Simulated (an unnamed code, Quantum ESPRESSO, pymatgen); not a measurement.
**Na2CO3 (Natrite): relaxed cells against the measured structure**

A determination of Na2CO3 (Natrite) (doi:10.1107/S0108768103009017, 2003; from the Crystallography Open Database) has the symmetry C2/m by its coordinates and, in the standard setting, a = 8.9200 Å, b = 5.2450 Å, c = 6.0500 Å, β = 101.35°, at 295 K. Of 1 other database entry left by a screen for date, conditions and known doubts (one for each paper, copies merged, outliers from papers on other subjects dropped), 1 agrees within 0.3 % on the edges; its volume differs by -0.4 %. The calculations give a static lattice, without the thermal and zero-point expansion that the measured cell holds, so a cell somewhat smaller than measured can be the better one. How near does each level of theory come, and at what cost?

Calculated with the unnamed code; plane-wave DFT, scalar-relativistic, without spin-orbit coupling; levels PBEsol, LDA and PBEsol-D4, program as each step says.

### Step 1. The structure

The structure is monoclinic, space group C2/m (No. 12). The conventional cell has a = 8.920 Å, b = 5.245 Å, c = 6.050 Å, α = 90.00°, β = 101.35°, γ = 90.00°. Nearest to Na lie 6 O at 2.34 to 2.36 Å. Nearest to Na lie 6 O at 2.31 to 2.42 Å. Na has 9 O at 2.59 to 2.95 Å and 1 C at 2.99 Å nearest. Nearest to C lie 3 O at 1.26 to 1.28 Å. Nearest to O lie 1 C at 1.26 Å and 5 Na at 2.31 to 2.95 Å. Nearest to O lie 1 C at 1.28 Å and 5 Na at 2.34 to 2.67 Å. Farther neighbours and most contacts between anions are not listed.

### Step 2. PBEsol, the base run

The work starts with PBEsol at the base settings of this series. The cutoff is 420 eV.

The input, input.yaml:

```yaml
crystal:
  lattice:
    - [4.46, -2.6225, 0.0]
    - [4.46, 2.6225, 0.0]
    - [-1.1906509943, 0.0, 5.931681904]
  atoms:
    - { symbol: Na, position: [0.0, 0.0, 0.0] }
    - { symbol: Na, position: [0.0, 0.0, 0.5] }
    - { symbol: Na, position: [0.67055, 0.67055, 0.74801] }
    - { symbol: Na, position: [0.32945, 0.32945, 0.25199] }
    - { symbol: C, position: [0.66446, 0.66446, 0.24914] }
    - { symbol: C, position: [0.33554, 0.33554, 0.75086] }
    - { symbol: O, position: [0.80775, 0.39543, 0.28535] }
    - { symbol: O, position: [0.60457, 0.19225, 0.71465] }
    - { symbol: O, position: [0.19225, 0.60457, 0.71465] }
    - { symbol: O, position: [0.39543, 0.80775, 0.28535] }
    - { symbol: O, position: [0.78987, 0.78987, 0.17757] }
    - { symbol: O, position: [0.21013, 0.21013, 0.82243] }
kpoints:
  mp_grid: { grid: [6, 6, 5] }
scf:
  occupations: { method: fermi_dirac, width: 0.05 }
hamiltonian:
  xc: pbesol
  pseudopotentials: { kind: paw, paw: { folder: soft_1 }, xc_functional: pbe }
relax:
  f_tol: 0.01
  max_steps: 60
  cell: { stress_tol: 0.02 }
output:
  forces: true
  stress: true
```

The run is started by

```sh
$ dft run input.yaml --threads 4 --pin off --max-ram 8192MiB --backend cpu --events-out ev --progress --plain --runs-dir out
```

Numbers of over 12 decimals in the logs are rounded to 6 here.

Output:

```text
Engine: dft, aarch64-unknown-linux-gnu
Pseudopotentials: kind: paw
Pseudopotential: Na, paw, valence charge 9, recommended cutoff 420 eV (normal), soft_1/Na.paw
Pseudopotential: C, paw, valence charge 4, recommended cutoff 420 eV (normal), soft_1/C.paw
Pseudopotential: O, paw, valence charge 6, recommended cutoff 420 eV (normal), soft_1/O.paw
Functional definition: PBEsol
  exchange = pbesol_x
  correlation = pbesol_c
Crystal: 12 atoms, lattice volume = 138.758 Å³
Basis set: ecut = 420 eV, 2721 PW (Γ), exchange–correlation on 72×72×90 points (8 copies of the dense FFT grid, shifted against one another)
Bands: 52, of which v1, the nominal top of the filled ones, is band 40 counted from 1 (39 counted from 0)
Symmetry: 4 space group operations
Space group: C2/m (ITA 12), of the structure as read, at distance tolerance 5.2e-5 Å
k-points: 55 of 180
Non-local potential: Na, projectors of the file, l = 0: 3, l = 1: 2, l = 2: 1
Non-local potential: C, projectors of the file, l = 0: 2, l = 1: 2, l = 2: 1
Non-local potential: O, projectors of the file, l = 0: 2, l = 1: 2, l = 2: 1
PAW form: soft (Blöchl's): semilocal exchange-correlation on the pseudo side does not see the compensation charge
PAW frozen core: Na, regenerated for the run's functional, and the local potential with it (the file was generated under x = pbe(κ = 0.804, μ = 0.219515), c = pbe(β = 0.066725))
PAW frozen core: C, regenerated for the run's functional, and the local potential with it (the file was generated under x = pbe(κ = 0.804, μ = 0.219515), c = pbe(β = 0.066725))
PAW frozen core: O, regenerated for the run's functional, and the local potential with it (the file was generated under x = pbe(κ = 0.804, μ = 0.219515), c = pbe(β = 0.066725))
PAW one-centre angular grid: Na, 110 points (default); XC on 64 Gauss nodes
PAW one-centre angular grid: C, 110 points (default); XC on 64 Gauss nodes
PAW one-centre angular grid: O, 110 points (default); XC on 64 Gauss nodes
Initial density: superposition of atomic densities (chi_scale 0.1, normalization cell, long waves kept (reshape's long-wave potential 0.02 eV rms))
Initial wavefunctions: pseudopotential atomic-orbital guess
Functional: x = pbesol(κ = 0.804, μ = 0.123457), c = pbesol(β = 0.046)
SCF iter   1: F=—  HF=-9773.237270 eV  |F-HF|=—  |Δ(HF+E_count)|=         —  Δρ=1.03e-1  dr2=1.38e1  ethr=3.10e-3  ⟨swp⟩=6.1  Hψ=11029  notcnv=0  defer=7
preconditioner: auto → Resta (q_TF=auto, 2.489 Å⁻¹)  ε∞=2.9  [insulator: Δε(μ)=3.204 eV  Ē_g=15.813 eV  σ=0.050 eV  W_gap=1.00  n_scr=34 (ndim 8)  ℏωp=21.8 eV  f_vac=0.000  D(μ)=0.00/eV (n_scr^D=0)  ε∞_Penn≈2.9]
SCF iter   2: F=—  HF=-9768.558811 eV  |F-HF|=—  |Δ(HF+E_count)|=    4.68e0  Δρ=4.20e-2  dr2=2.45e0  ethr=3.10e-3  ⟨swp⟩=3.0  Hψ=6098  notcnv=0  defer=361
SCF iter   3: F=—  HF=-9767.811117 eV  |F-HF|=—  |Δ(HF+E_count)|=   7.48e-1  Δρ=1.27e-2  dr2=2.55e-1  ethr=3.07e-3  ⟨swp⟩=3.5  Hψ=5525  notcnv=0  defer=362
SCF iter   4: F=—  HF=-9767.770540 eV  |F-HF|=—  |Δ(HF+E_count)|=   4.06e-2  Δρ=7.45e-3  dr2=5.07e-2  ethr=3.18e-4  ⟨swp⟩=2.7  Hψ=4294  notcnv=0  defer=362
SCF iter   5: F=—  HF=-9767.761395 eV  |F-HF|=—  |Δ(HF+E_count)|=   9.15e-3  Δρ=1.57e-3  dr2=2.75e-3  ethr=6.33e-5  ⟨swp⟩=2.1  Hψ=5011  notcnv=0  defer=364
SCF iter   6: F=—  HF=-9767.764371 eV  |F-HF|=—  |Δ(HF+E_count)|=   2.98e-3  Δρ=3.60e-4  dr2=1.75e-4  ethr=3.44e-6  ⟨swp⟩=2.0  Hψ=4086  notcnv=0  defer=364
SCF iter   7: F=—  HF=-9767.764452 eV  |F-HF|=—  |Δ(HF+E_count)|=   8.08e-5  Δρ=2.46e-4  dr2=6.61e-5  ethr=2.19e-7  ⟨swp⟩=2.0  Hψ=4460  notcnv=0  defer=364
SCF iter   8: F=—  HF=-9767.764496 eV  |F-HF|=—  |Δ(HF+E_count)|=   4.41e-5  Δρ=4.75e-5  dr2=3.74e-6  ethr=8.26e-8  ⟨swp⟩=2.0  Hψ=3759  notcnv=0  defer=364
SCF iter   9: F=—  HF=-9767.764499 eV  |F-HF|=—  |Δ(HF+E_count)|=   2.77e-6  Δρ=1.73e-5  dr2=3.36e-7  ethr=4.68e-9  ⟨swp⟩=2.0  Hψ=4410  notcnv=0  defer=364
SCF iter  10: F=-9767.764499 eV  HF=-9767.764499 eV  |F-HF|=8.21e-9  |Δ(HF+E_count)|=   2.65e-7  Δρ=2.96e-6  dr2=1.57e-8  ethr=1.25e-10  ⟨swp⟩=5.0  Hψ=10245  notcnv=0
SCF 1 converged in 10 iterations: F = -9767.764499 eV  dr2 = 1.57e-8
  greatest PAW one-centre occupation: 0.999 electrons in one spin orbital (limit 2), on the Na atom at site 1 (counted from 0), in its partial waves of l = 0
relax step   1: F+E_penalty+E_count = -9767.76449922 eV  Δ(F+E_penalty+E_count) = +0.000e0 eV  max|allowed force component| = 2.323e0 eV/Å  Δτ_max = 0.0000 Å  P = +5.235 GPa  Ω = 138.758 Å³  (10 SCF iters, dr2 threshold 1.00e-7 eV, accepted)
[... from here on, the SCF cycles and remarks between the steps are left out ...]
relax step   2: F+E_penalty+E_count = -9767.94908507 eV  Δ(F+E_penalty+E_count) = -1.846e-1 eV  max|allowed force component| = 6.736e-1 eV/Å  Δτ_max = 0.0225 Å  P = +1.310 GPa  Ω = 138.506 Å³  energy of the carried Pulay correction = +5.956e-4 eV  (6 SCF iters, dr2 threshold 1.20e-6 eV, accepted)
relax step   3: F+E_penalty+E_count = -9767.96737874 eV  Δ(F+E_penalty+E_count) = -1.829e-2 eV  max|allowed force component| = 1.962e-1 eV/Å  Δτ_max = 0.0140 Å  P = -0.024 GPa  Ω = 137.978 Å³  energy of the carried Pulay correction = +1.849e-3 eV  (6 SCF iters, dr2 threshold 1.20e-6 eV, accepted)
relax step   4: F+E_penalty+E_count = -9767.96416208 eV  Δ(F+E_penalty+E_count) = +3.217e-3 eV  max|allowed force component| = 3.705e-1 eV/Å  Δτ_max = 0.0269 Å  P = -0.465 GPa  Ω = 137.637 Å³  energy of the carried Pulay correction = +2.663e-3 eV  (6 SCF iters, dr2 threshold 1.20e-6 eV, rejected (line search))
relax step   5: F+E_penalty+E_count = -9767.97185727 eV  Δ(F+E_penalty+E_count) = -4.479e-3 eV  max|allowed force component| = 4.231e-2 eV/Å  Δτ_max = 0.0132 Å  P = -0.002 GPa  Ω = 137.583 Å³  energy of the carried Pulay correction = +2.790e-3 eV  (10 SCF iters, accepted)
relax step   6: F+E_penalty+E_count = -9767.97250098 eV  Δ(F+E_penalty+E_count) = -6.437e-4 eV  max|allowed force component| = 1.255e-2 eV/Å  Δτ_max = 0.0058 Å  P = -0.015 GPa  Ω = 137.471 Å³  energy of the carried Pulay correction = +3.058e-3 eV  (5 SCF iters, dr2 threshold 1.12e-7 eV, accepted)
relax step   7: F+E_penalty+E_count = -9767.97257696 eV  Δ(F+E_penalty+E_count) = -7.598e-5 eV  max|allowed force component| = 1.287e-2 eV/Å  Δτ_max = 0.0028 Å  P = -0.012 GPa  Ω = 137.455 Å³  energy of the carried Pulay correction = +3.096e-3 eV  (5 SCF iters, dr2 threshold 1.12e-8 eV, accepted)
relax step   8: F+E_penalty+E_count = -9767.97264689 eV  Δ(F+E_penalty+E_count) = -6.993e-5 eV  max|allowed force component| = 5.110e-3 eV/Å  Δτ_max = 0.0026 Å  P = -0.008 GPa  Ω = 137.438 Å³  energy of the carried Pulay correction = +3.136e-3 eV  (6 SCF iters, dr2 threshold 1.03e-8 eV, accepted)
relax step   9: F+E_penalty+E_count = -9767.97008864 eV  Δ(F+E_penalty+E_count) = +2.558e-3 eV  max|allowed force component| = 5.031e-3 eV/Å  Δτ_max = 0.0000 Å  P = -0.052 GPa  Ω = 137.438 Å³  stress off target by 1.14e-1 GPa  SCF on the basis re-selected at this cell (its energy is not comparable with the rows above)  (7 SCF iters)
relax step  10: F+E_penalty+E_count = -9767.97062729 eV  Δ(F+E_penalty+E_count) = -5.386e-4 eV  max|allowed force component| = 2.057e-3 eV/Å  Δτ_max = 0.0026 Å  P = -0.007 GPa  Ω = 137.262 Å³  energy of the carried Pulay correction = +4.488e-4 eV  (6 SCF iters, dr2 threshold 3.26e-8 eV, accepted)
relax step  11: F+E_penalty+E_count = -9767.97071228 eV  Δ(F+E_penalty+E_count) = -8.499e-5 eV  max|allowed force component| = 2.467e-3 eV/Å  Δτ_max = 0.0010 Å  P = -0.006 GPa  Ω = 137.232 Å³  energy of the carried Pulay correction = +5.275e-4 eV  (6 SCF iters, dr2 threshold 1.80e-9 eV, accepted)
relax step  12: F+E_penalty+E_count = -9767.97013218 eV  Δ(F+E_penalty+E_count) = +5.801e-4 eV  max|allowed force component| = 2.430e-3 eV/Å  Δτ_max = 0.0000 Å  P = -0.010 GPa  Ω = 137.232 Å³  stress off target by 1.69e-2 GPa  SCF on the basis re-selected at this cell (its energy is not comparable with the rows above)  (5 SCF iters)
basis re-selected at this cell: Δ(F+E_penalty+E_count) = +5.801e-4 eV, ΔP = -0.004 GPa vs the last step (what re-selecting the basis moved, of the pressure what is left beyond the Pulay correction that the steps carried, after the strain that the cell walked since its last selection, with what the two solves' SCF thresholds leave and, on support functions, any second-order correction that the steps lacked; it is no m [...]
SCF converged after 5 iterations
Free energy (F): -9767.970132 eV
Harris-Foulkes:  -9767.970132 eV  (|F-HF|=2.55e-11)
Internal energy: -9767.970132 eV  (E = F + TS)
E sigma→0 (E₀):  -9767.970132 eV
Fermi energy:    5.907861 eV
--- Per-component energies (eV) ---
  E_band       = -978.255199
  E_kinetic    = 1645.820069
  E_local      = -7867.778266  (includes V_loc(G=0)·N_el)
  E_nonlocal   = 1479.997298
  E_hartree    = 2639.630848
  E_xc         = -663.301020
  E_vxc        = -848.051002  (∫ρ·V_xc dr)
  E_paw        = -2269.310292  (= ΣΔE_a)
  E_vpaw       = -667.509922  (= ΣTr[D̂ρ^β])
  E_aug_tail   = 0.004943  (compensation charges beyond the density's cutoff)
  E_ewald      = -4733.506416
  E_core_change = 0.472704  (= ΣΔE_core)
  E_smearing   = -0.000000  (= −TS)
  E_closure    = -0.000000  (closes the sum)
  Σ components = -9767.970132   (vs F -9767.970132, Δ=0.00e0)
--- Forces (eV/Å), atoms counted from 1 ---
  atom   1  Na     0.00000000     0.00000000     0.00000000
  atom   2  Na    -0.00000000     0.00000000     0.00000000
  atom   3  Na    -0.00032455     0.00000000    -0.00001135
  atom   4  Na     0.00032455     0.00000000     0.00001135
  atom   5  C      0.00062851     0.00000000     0.00035693
  atom   6  C     -0.00062851     0.00000000    -0.00035693
  atom   7  O      0.00030422     0.00087203    -0.00060673
  atom   8  O     -0.00030422     0.00087203     0.00060673
  atom   9  O     -0.00030422    -0.00087203     0.00060673
  atom  10  O      0.00030422    -0.00087203    -0.00060673
  atom  11  O     -0.00243043     0.00000000     0.00100085
  atom  12  O      0.00243043     0.00000000    -0.00100085
  max |Σ_I F_I| component: 0.00e0 eV/Å
--- Stress (GPa, compression-positive) ---
       -0.014568       0.000000      -0.004958
        0.000000      -0.008999      -0.000000
       -0.004965      -0.000000      -0.006092
  P = ⅓ Tr σ = -0.0099 GPa (-0.099 kbar)
--- Relaxed structure (10 steps of the walk, 9 accepted, 2 SCFs on fresh bases) ---
  F+E_penalty+E_count = -9767.97013218 eV   max|allowed force component| = 2.430e-3 eV/Å   (the final SCF, on the basis selected at the relaxed cell)
  cell:  # Å, volume = 137.2320 Å³
    - [4.422028, -2.640550, -0.055168]
    - [4.422028, 2.640550, -0.055168]
    - [-1.253886, 0.0, 5.892017]
  atoms:
    - { symbol: Na, position: [0, 0, 0] }
    - { symbol: Na, position: [0.0, 0.0, 0.500000] }
    - { symbol: Na, position: [0.669395, 0.669395, 0.743306] }
    - { symbol: Na, position: [0.330605, 0.330605, 0.256694] }
    - { symbol: C, position: [0.663938, 0.663938, 0.249374] }
    - { symbol: C, position: [0.336062, 0.336062, 0.750626] }
    - { symbol: O, position: [0.812770, 0.389966, 0.289716] }
    - { symbol: O, position: [0.610034, 0.187230, 0.710284] }
    - { symbol: O, position: [0.187230, 0.610034, 0.710284] }
    - { symbol: O, position: [0.389966, 0.812770, 0.289716] }
    - { symbol: O, position: [0.788414, 0.788414, 0.170655] }
    - { symbol: O, position: [0.211586, 0.211586, 0.829345] }
```

Run time: 58 s. Hardware: 4 threads of Arm Neoverse V1, shared host; peak memory 0.65 GiB; 3.8 min of CPU time.

The PAW files were generated with PBE; the program regenerates their frozen core and local potential for this functional.

Step by step:

```
step  energy less that of the first step (eV)  largest force component (eV/Å)  pressure (GPa)  volume (Å³)
   1                                   0.0000                          2.3226            5.23       138.76
   2                                  -0.1846                          0.6736            1.31       138.51
   3                                  -0.2029                          0.1962           -0.02       137.98
   4                                  -0.1997                          0.3705           -0.47       137.64
   5                                  -0.2074                          0.0423            0.00       137.58
   6                                  -0.2080                          0.0126           -0.02       137.47
   7                                  -0.2081                          0.0129           -0.01       137.46
   8                                  -0.2081                          0.0051           -0.01       137.44
  9*                                  -0.2056                          0.0050           -0.05       137.44
  10                                  -0.2061                          0.0021           -0.01       137.26
  11                                  -0.2062                          0.0025           -0.01       137.23
 12*                                  -0.2056                          0.0024           -0.01       137.23
```

Relaxation steps marked * repeat the geometry before them on a plane-wave basis chosen anew for their cell, so energy and pressure can jump there. Relaxation step 4 was tried and not accepted.

Forces are held to the 4 operations that the run works with; a distortion that breaks them can't arise in this run.

```
     cell as run  before   after  change
           a (Å)   5.174   5.151  -0.4 %
           b (Å)   5.174   5.151  -0.4 %
           c (Å)   6.050   6.024  -0.4 %
           α (°)   99.77  100.90  +1.1 %
           β (°)   99.77  100.90  +1.1 %
           γ (°)   60.91   61.68  +1.3 %
volume (Å³/atom)   11.56   11.44  -1.1 %
```

The atoms that moved most (Å, as changes of fractional coordinates times the final cell):

```
atom      dx      dy      dz  length
 O12   0.004   0.000   0.041   0.041
 O11  -0.004   0.000  -0.041   0.041
  O7  -0.007  -0.028   0.026   0.039
 O10  -0.007   0.028   0.026   0.039
  O9   0.007   0.028  -0.026   0.039
  O8   0.007  -0.028  -0.026   0.039
 Na4   0.004   0.000   0.028   0.028
 Na3  -0.004   0.000  -0.028   0.028
```

The relaxed structure:

```xyz
12
Lattice="4.4220 -2.6406 -0.0552 4.4220 2.6406 -0.0552 -1.2539 0.0000 5.8920" Properties=species:S:1:pos:R:3 pbc="T T T"
Na    0.0000    0.0000    0.0000
Na   -0.6269    0.0000    2.9460
Na    4.9881    0.0000    4.3057
Na    2.6020    0.0000    1.4760
C     5.5592    0.0000    1.3961
C     2.0310    0.0000    4.3856
O     4.9553   -1.1164    1.6407
O     2.6349   -1.1164    4.1410
O     2.6349    1.1164    4.1410
O     4.9553    1.1164    1.6407
O     6.7588    0.0000    0.9185
O     0.8314    0.0000    4.8632
```

Conventional cell: a = 8.8447 Å (-0.84 %), b = 5.2811 Å (+0.69 %), c = 6.0240 Å (-0.43 %), β = 102.73° (+1.38°); volume 11.436 Å³ an atom.

PBEsol: volume error -1.1 %.

### Step 3. LDA

The local density approximation comes next; it usually gives cells that are too small.

input.yaml: that of step 2 with these lines changed.

```diff
@@ -23,3 +23,3 @@
 hamiltonian:
-  xc: pbesol
+  xc: lda
   pseudopotentials: { kind: paw, paw: { folder: soft_1 }, xc_functional: pbe }
```

Output:

```text
[...]
Crystal: 12 atoms, lattice volume = 138.758 Å³
Basis set: ecut = 420 eV, 2721 PW (Γ)
Bands: 52, of which v1, the nominal top of the filled ones, is band 40 counted from 1 (39 counted from 0)
Symmetry: 4 space group operations
[...]
k-points: 55 of 180
[...]
- { symbol: C, position: [0.664135, 0.664135, 0.249529] }
    - { symbol: C, position: [0.335865, 0.335865, 0.750471] }
    - { symbol: O, position: [0.814838, 0.389137, 0.293704] }
    - { symbol: O, position: [0.610863, 0.185162, 0.706296] }
    - { symbol: O, position: [0.185162, 0.610863, 0.706296] }
    - { symbol: O, position: [0.389137, 0.814838, 0.293704] }
    - { symbol: O, position: [0.787683, 0.787683, 0.164683] }
    - { symbol: O, position: [0.212317, 0.212317, 0.835317] }
[key lines of the parts left out:]
SCF converged after 4 iterations
Free energy (F): -9690.258674 eV
Fermi energy:    6.380144 eV
P = ⅓ Tr σ = -0.0042 GPa (-0.042 kbar)
```

Elapsed: 62 s, on 4 threads; peak memory 0.63 GiB; 4 min of CPU time.

Conventional cell: a = 8.6571 Å (-2.95 %), b = 5.2020 Å (-0.82 %), c = 5.8194 Å (-3.81 %), β = 103.87° (+2.52°); volume 10.601 Å³ an atom.

LDA: volume error -8.3 %, against -1.1 % for PBEsol; the edges move by 3.40 % at most.

(Part 1 of 2 ends here.)

[Logs are printed without paths, hosts, clocks, repeated set-up lines and the standing remarks that a program may print on its own settings, such as how far it seeks lower states.]

[Hosts, paths, dates, database ids (printed as entryN), source tags and the programs' standing remarks are cut or masked in the printed files.]

[Quantum ESPRESSO's closing line is left out.]

[This study's Quantum ESPRESSO runs used version 7.5.]
